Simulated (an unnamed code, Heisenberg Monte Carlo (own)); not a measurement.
# SrFe2As2: checking a spin model with pencil and paper

Given the computed couplings of SrFe2As2, work out by hand what they imply, and check the program's own numbers.

Program: the unnamed code. Level of theory: PBEsol; plane-wave spin-polarised DFT, collinear, PAW, exchange couplings from one run's states; PAW set soft_1. Results are calculated unless marked as measured.

In doubt: couplings from runs with rigid moments are approximate, which bears on exchange couplings and what follows from them.

**1. The starting structure**

It takes space group I4/mmm (No. 139, tetragonal). Conventional cell: a = 3.924 Å, b = 3.924 Å, c = 12.364 Å, α = 90.00°, β = 90.00°, γ = 90.00°. Nearest to Sr lie 8 As at 3.27 Å and 8 Fe at 3.66 Å. Nearest to Fe lie 4 As at 2.39 Å and 4 Fe at 2.77 Å and 4 Sr at 3.66 Å. As has 4 Fe at 2.39 Å and 4 Sr at 3.27 Å nearest. Farther neighbours are not listed.

**2. What the run gave**

Input file input.yaml:

```yaml
crystal:
  lattice:
    - [-1.96215, 1.96215, 6.1822]
    - [1.96215, -1.96215, 6.1822]
    - [3.9243, 3.9243, -12.3644]
  atoms:
    - { symbol: Sr, position: [0.0, 0.0, 0.0] }
    - { symbol: Sr, position: [0.0, 0.0, 0.5] }
    - { symbol: Fe, position: [0.25, 0.75, 0.25], spin: 1.9 }
    - { symbol: Fe, position: [0.25, 0.75, 0.75], spin: -1.9 }
    - { symbol: Fe, position: [0.75, 0.25, 0.25], spin: -1.9 }
    - { symbol: Fe, position: [0.75, 0.25, 0.75], spin: 1.9 }
    - { symbol: As, position: [0.36, 0.36, 0.0] }
    - { symbol: As, position: [0.36, 0.36, 0.5] }
    - { symbol: As, position: [0.64, 0.64, 0.0] }
    - { symbol: As, position: [0.64, 0.64, 0.5] }
magnetization:
  spin_polarized: true
kpoints:
  mp_grid: { grid: [14, 14, 7] }
  band_path:
    path:
      - [0.0, 0.0, 0.0]
      - [-0.5, -0.5, 1.0]
      - [-0.3003672584, -0.6996327416, 1.0]
      - [0.3003672584, -0.3003672584, 0.0]
      - [0.0, 0.0, 0.0]
      - [0.0, 0.0, -0.5]
      - [0.3003672584, -0.3003672584, -0.5]
    npoints: 11
hamiltonian:
  xc: pbesol
  pseudopotentials: { kind: paw, paw: { folder: soft_1 }, xc_functional: pbe }
scf:
  occupations: { method: fermi_dirac, width: 0.1 }
  lower_state_search: "off"
output:
  write_bands: true
  eigenstates:
    nscf_kmesh: { grid: [14, 14, 7] }
    top_band: c144
    exchange_couplings: { magnetic: [{ species: Fe }] }
checkpoint:
  read: ground.run
```

Launch:

```bash
$ dft run input.yaml --threads 4 --pin off --max-ram 8192MiB --backend cpu --events-out ev --progress --plain --runs-dir out
```

Numbers of over 12 decimals in the logs are rounded to 6 here.

Output:

```text
[...]
k-point 0 ↑: bands = [... 68 lower, 11.1854, 11.3472, 11.5401, 11.9799, 12.2271, 12.4982, 12.6349, 12.8709, ... 15 higher]
  k-point 1 ↑: bands = [... 68 lower, 11.1978, 11.3810, 11.5138, 11.8883, 12.4231, 12.5297, 12.5588, 12.7881, ... 15 higher]
  k-point 2 ↑: bands = [... 68 lower, 11.4573, 11.5356, 11.5632, 11.8316, 12.4265, 12.5525, 12.6920, 12.9296, ... 15 higher]
  k-point 227 ↓: bands = [... 68 lower, 11.3468, 11.3864, 11.9423, 11.9596, 11.9863, 12.2595, 12.9799, 13.0230, ... 15 higher]
[key lines of the parts left out:]
SCF converged after 3 iterations
Magnetization: -0.0000 μB (72.0000 up, 72.0000 down)
Free energy (F): -44037.740670 eV
Fermi energy:    12.059308 eV
```

Run time: 18 min. Hardware: 4 threads of Arm Neoverse V1, shared host; peak memory 4.8 GiB; 72 min of CPU time.

No rotation is typed; constrained moments failed or did not fit here, and the run fell back to rigid ones.

This run about the antiferromagnetic state, at rigid moments, gave the couplings below. The convention is E = −Σ J_ij e_i·e_j over ordered pairs of unit vectors, so every pair counts twice and J > 0 favours parallel moments. The Fe atoms that carry the moments see the same couplings, so one of them stands for all; s is +1 for neighbours whose moment is parallel in this state and −1 for opposed ones.

```
distance (Å)  neighbours z   s   J (meV)
        2.77             2  -1     -20.8
        2.77             2  +1  -0.00556
        3.92             4  -1     -10.3
        5.55             2  +1    -0.817
        5.55             2  +1     -2.75
        6.18             2  -1     -1.69
        6.20             4  -1     0.261
        6.20             4  +1      1.76
```

Shells beyond 6.20 Å are left out: from this cut on the running sum stays, over the next shells, within 2.5 % of the sum out to 10.0 Å, so closeness to the program's value is partly built in; the exercise shows the formula.

**3. Mean-field temperature**

In mean field each spin sees h = 2 J₀ m along its own direction, with J₀ = Σ z s J (the 2 comes from counting each pair twice). For classical unit spins m = coth x − 1/x with x = h/k_BT, which is x/3 for small x, so order sets in at k_BT = 2 J₀/3.

| distance (Å) | z × s × J | term (meV) | running J₀ (meV) | 2 J₀/3k_B (K) |
| --- | --- | --- | --- | --- |
| 2.77 | 2 × (-1) × (-20.8) | 41.6 | 41.6 | 322 |
| 2.77 | 2 × (+1) × (-0.00556) | -0.0111 | 41.6 | 322 |
| 3.92 | 4 × (-1) × (-10.3) | 41.2 | 82.8 | 641 |
| 5.55 | 2 × (+1) × (-0.817) | -1.63 | 81.2 | 628 |
| 5.55 | 2 × (+1) × (-2.75) | -5.5 | 75.7 | 585 |
| 6.18 | 2 × (-1) × (-1.69) | 3.38 | 79.0 | 611 |
| 6.20 | 4 × (-1) × (0.261) | -1.04 | 78.0 | 603 |
| 6.20 | 4 × (+1) × (1.76) | 7.04 | 85.0 | 658 |

With k_B = 0.08617 meV/K: T = 2 × 85.03 / (3 × 0.08617) = 658 K. The program, summing all shells, gives 681 K.

**4. A check against total energies**

The energy of a collinear order is −Σ z s J a spin, with the signs s of that order. Summed by program over every pair out to 10.0 Å, against the free energies of self-consistent runs at a smearing of 0.1 eV (meV a magnetic atom, above «antiferro q=(0,0,1/2) +−−+»; q in fractions of the reciprocal vectors of the smallest cell):

| typed order | from the couplings | self-consistent | largest moment (μB) |
| --- | --- | --- | --- |
| antiferro q=(0,0,1/2) +−+− | 101 | 9.52 | 1.86 |
| antiferro +− | 93.9 | 58.5 | 1.67 |
| antiferro q=(1/2,1/2,1/2) +−−+ | 100 | 70.5 | 1.62 |
| ferro ++ | 168 | 107 | 0.61 |

**5. Outcome**

* J₀ from the table: 85.0 meV
* mean-field temperature by hand: 658 K
* mean-field temperature of the program: 681 K

In words: The table gives J₀ = 85.0 meV and a mean-field temperature of 658 K, 3.4 % from the program's value. Summed by distance, the neighbours at 2.77 Å support the order most, with 41.6 meV. The negative terms, 4 of 8, work against the order and lower J₀ by 8.19 meV together. The couplings miss the energies of the other orders by up to 956 %; leaving out the last 1 Å of pairs moves the sums by up to 1.36 meV. Fluctuations lower the estimate: 426 K by Tyablikov, 451 K by Monte Carlo (own code), smoothed heat-capacity peak and 485 K by its susceptibility peak, against 681 K in mean field.

To bear in mind: In sibling runs with other settings (strain; 1 of 1 at rigid moments) this order has 478 K in mean field. This exercise is set only for crystals whose listed pairs give the program's mean-field value within 4 %, so that agreement is no test of the method. Temperatures are for classical spins of fixed length. Couplings at rigid moments can miss size and sign. The cell is a database entry; whether it is the phase that this substance takes at low temperature was not checked, so the results belong to this structure alone. The program's own search for lower states was off in the run that this rests on.

[Logs and program files are shortened in this print: banners, set-up blocks, solver, clock and traceback lines can be left out without a mark of their own.]

[Logs are printed without paths, hosts, clocks, repeated set-up lines and the standing remarks that a program may print on its own settings, such as how far it seeks lower states.]

[Hosts, paths, dates, database ids (printed as entryN), source tags and the programs' standing remarks are cut or masked in the printed files.]

[Where a cell is said to come from a database of computed structures, the database is the Materials Project.]
